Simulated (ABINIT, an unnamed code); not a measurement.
# Excitons of AgBr (Fm-3m): kernels and approximations, part 3 of 3

Aim: the absorption spectrum of AgBr (Fm-3m) with electron-hole interaction, and what each part of the kernel does.

ABINIT 10.8.3 and the unnamed code; LDA and many-body steps on it, plane waves. Known limits of the many-body steps: not at the basis limit; d shell near the gap, gap tends to lie low; no spin-orbit coupling; coarse k mesh; bindings not settled in the k mesh.

So far. Step 12 (Empty states on the mesh, 8×8×8 mesh, 27 bands): On this mesh the gap is 0.468 eV.

The database entry behind the starting cell differs from later determinations by our own check (about 0.6 % short of the room-temperature cell), so it need not match the best structure at ambient conditions.

## Step 14: First band above the last

Level of this step: Bethe-Salpeter equation on LDA with a scissors shift, plane waves, norm-conserving pseudopotentials (ABINIT).

run.abi reads:

```
acell 3*1.0 Angstrom
rprim 
  -0.000000000000 2.870150000000 2.870150000000
  2.870150000000 0.000000000000 2.870150000000
  2.870150000000 2.870150000000 0.000000000000
ntypat 2
znucl 47 35
natom 2
typat 1 2
xred 
  0.000000000000 0.000000000000 0.000000000000
  0.500000000000 0.500000000000 0.500000000000
pp_dirpath "pseudos"
pseudos "Ag.upf, Br.upf"
ecut 39
ngkpt 4 4 4
nshiftk 1
shiftk 0 0 0
kptopt 1
chksymbreak 0
istwfk *1
occopt 1
irdwfk 1
optdriver 99
bs_calctype 1
mbpt_sciss 1.275 eV
bs_loband 16
nband 15
bs_exchange_term 1
bs_coulomb_term 11
bs_coupling 0
bs_algorithm 1
bs_freq_mesh 0 7 0.05 eV
zcut 0.15 eV
ecuteps 4
ecutwfn 19.5
inclvkb 2
irdscr 1
indata_prefix "in"
outdata_prefix "out"
tmpdata_prefix "tmp"
```

Started as:

```sh
> OMP_NUM_THREADS=1 mpirun -n 4 abinit run.abi > log
```

Numbers of over 12 decimals in the logs are rounded to 6 here.

The program printed:

```text
.Version 10.8.3 of ABINIT. v10.8.2 released Aug 2026.

 Symmetries : space group Fm -3 m (#225); Bravais cF (face-center cubic)
================================================================================
 Values of the parameters that define the memory need of the present run
     intxc =       0    ionmov =       0      iscf =       7    lmnmax =       6
     lnmax =       6     mgfft =      32  mpssoang =       3    mqgrid =    3001
     natom =       2  nloc_mem =       1    nspden =       1   nspinor =       1
    nsppol =       1      nsym =      48    n1xccc =    2501    ntypat =       2
    occopt =       1   xclevel =       1
-    mband =          15        mffmem =           1         mkmem =           2
       mpw =        1363          nfft =       32768          nkpt =           8
================================================================================
  Rough estimation (10% accuracy) of disk space for files :
================================================================================

--------------------------------------------------------------------------------
------------- Echo of variables that govern the present computation ------------
--------------------------------------------------------------------------------
 -outvars: echo values of preprocessed input variables --------
            acell      1.8897261259E+00  1.8897261259E+00  1.8897261259E+00 Bohr

     bs_algorithm           1
     bs_freq_mesh      0.00000000E+00  2.57245255E-01  1.83746611E-03 Hartree
        bs_loband          16
      chksymbreak           0
             ecut      1.95000000E+01 Hartree
          ecuteps      4.00000000E+00 Hartree
          ecutwfn      1.95000000E+01 Hartree
-          fftalg         312
           irdscr           1
[...]
Together with 48 symmetry operations and time-reversal symmetry
 yields    64 points in the full Brillouin Zone.

 vcoul_init : cutoff-mode = AUXILIARY_FUNCTION
 q-points for optical limit:   1
     1)      0.000010    0.000020    0.000030
 setmesh: FFT mesh size selected  =    24x   24x   24
          total number of points  =        13824

 ==== Fundamental parameters for the solution of the Bethe-Salpeter equation: ====
 Algorithm: Direct diagonalization.
 Dimension of the v, W matrices,  npweps  = 113
 Cutoff for the wavefunctions,    npwwfn  = 1363
 Number of k-points in the IBZ,   nkibz   = 8
 Highest empty band included,     nband   = 15
 === Spin UP ===
 Number of resonant transitions          0
 Lowest occupied state                   16
 Highest occupied state                  13
 Lowest unoccupied state                 14
 Highest unoccupied state                15
 Minimum frequency [eV]           Emin    =   0.00
 Maximum frequency [eV]           Emax    =   7.00
 Frequency step [eV]              dE      =   0.05
 Lorentzian broadening [eV]       eta     =   0.15
 RPA L0 with KS energies and KS wavefunctions
 Scissors operator energy [eV] =          1.27
 Local fields effects (v term) included
 Excitonic effects (W term) included
 Full W_GG' included
 W is read from an external SCR file
 Resonant-only calculation (Hermitian case)

 Calculating epsilon_Macro(q-->0,w), along the following directions:
 q = (  0.996765  0.000000  0.000000) [r.l.u.]
 q = (  0.000000  0.996765  0.000000) [r.l.u.]
 q = (  0.000000  0.000000  0.996765) [r.l.u.]
 q = (  0.000000  0.863224  0.863224) [r.l.u.]
 q = (  0.863224  0.000000  0.863224) [r.l.u.]
 q = (  0.863224  0.863224  0.000000) [r.l.u.]
 Number of electrons calculated from density =   25.9778; Expected =   26.0000
 average of density, n =  0.081407
 r_s =    1.4314
 omega_plasma =   27.5224 [eV]

. Writing resonant excitonic Hamiltonian on file out_BSR; file size=   0.00 [Gb].

--- !ERROR
message: |
    Wrong number of transitions: my_hsize= 0

--- !ERROR
message: |
    Wrong number of transitions: my_hsize= 0

--- from the log ---
Wrong number of transitions: my_hsize= 0
```

The run stopped with an error.

The program's words: Wrong number of transitions: my_hsize= 0

The fault put into this input: a window without a filled band.

## Step 15: The runs together

| run | mesh | transitions | broadening (eV) | direct gap (eV) | lowest state (eV) | binding (eV) | mesh cell's term (eV) | tallest peak (eV) | height |
| --- | --- | --- | --- | --- | --- | --- | --- | --- | --- |
| excitons | 4×4×4 | 1024 | 0.15 | 3.580 | 3.226 | 0.355 | 0.365 | 4.30 | 20.4 |
| triplet (no exchange term) | 4×4×4 | 1024 | 0.15 | 3.580 | 3.209 | 0.372 | 0.365 | - | - |
| beyond Tamm-Dancoff | 4×4×4 | 1024 | 0.15 | 3.580 | 3.230 | 0.350 | 0.365 | 4.25 | 21.4 |
| model screening | 4×4×4 | 1024 | 0.15 | 3.580 | - | - | 0.430 | 4.20 | 20.7 |
| denser, shifted k mesh (6×6×6) | 6×6×6 | 3456 | 0.15 | 3.635 | - | - | 0.286 | 5.00 | 12.8 |
| denser, shifted k mesh (8×8×8) | 8×8×8 | 6144 | 0.15 | 3.611 | - | - | 0.215 | 4.90 | 13.1 |

## Step 16: Results

```
excitons                       : lowest state 3.226 eV (not settled in the k mesh)
triplet (no exchange term)     : lowest state 3.209 eV (not settled in the k mesh)
beyond Tamm-Dancoff            : lowest state 3.230 eV (not settled in the k mesh)
model screening                : tallest peak 4.2 eV
denser, shifted k mesh (6×6×6) : tallest peak 5.0 eV
denser, shifted k mesh (8×8×8) : tallest peak 4.9 eV
```

On the 4×4×4 mesh the lowest exciton lies at 3.226 eV, 0.355 eV below the direct gap; one cell of the mesh carries a screened Coulomb term of 0.37 eV, so this binding is not shown settled. Triplet (no exchange term), against «excitons (4×4×4)»: the lowest state moves by −0.017 eV (keys changed: bs_exchange_term and bs_freq_mesh). Triplets are dark. Beyond Tamm-Dancoff, against «excitons (4×4×4)»: the lowest state stays within 0.01 eV (keys changed: bs_coupling and bs_freq_mesh). Model screening, against «excitons (4×4×4)»: the tallest peak goes from 4.30 eV to 4.20 eV (keys changed: bs_coulomb_term, bs_algorithm, irdscr, mdf_epsinf, irdden, bs_haydock_niter and bs_haydock_tol). Denser, shifted k mesh (6×6×6), against «model screening (4×4×4)»: the tallest peak goes from 4.20 eV to 5.00 eV (keys changed: ngkpt, shiftk, kptopt and ecuteps). Denser, shifted k mesh (8×8×8), against «denser, shifted k mesh (6×6×6)»: the tallest peak goes from 5.00 eV to 4.90 eV (keys changed: ngkpt, bs_loband and the band window). For «beyond Tamm-Dancoff» the program prints the energy to 0.01 eV alone, so further digits and smaller shifts mean nothing. A rigid shift treats all transitions alike. In the G0W0 table the openings from the upper filled bands to the empty bands at the same k run from +1.08 to +1.73 eV (median +1.35), where the shift is +1.27 eV, so peaks stand off by such differences. Lines within a few meV of each other can be one level split by numerical noise, or distinct levels. Screening is static and electronic alone, and only transitions inside the band window count. The 4×4×4 mesh is coarse for this cell, which bears on the long-range parts of exchange and screening. A d shell, filled or nearly so, lies near the gap. One-shot GW converges very slowly in bands there, not always from below, and on a semilocal start the gap tends to come out low; starts rich in exact exchange can overshoot instead. The many-body steps are scalar-relativistic: spin-orbit coupling is not in them.

[Paths, hosts, dates, memory and timing lines, banners, echoed tables and standing remarks are left out of the program output.]

[Logs are printed without paths, hosts, clocks, repeated set-up lines and the standing remarks that a program may print on its own settings, such as how far it seeks lower states.]

[Runs of the session that timed out or met a known fault of the program may be left out.]

[Hosts, paths, dates, database ids (printed as entryN), source tags and the programs' standing remarks are cut or masked in the printed files.]

[G0W0 gaps are taken among the corrected bands and points alone; a level outside them can change the order at an edge.]

[Where the unnamed code stands beside ABINIT at settings called matched, ABINIT's density can come from a denser mesh and the files from another edition; pairs whose starting gaps differed by over 0.03 eV were left out, so agreement reads better than it is.]
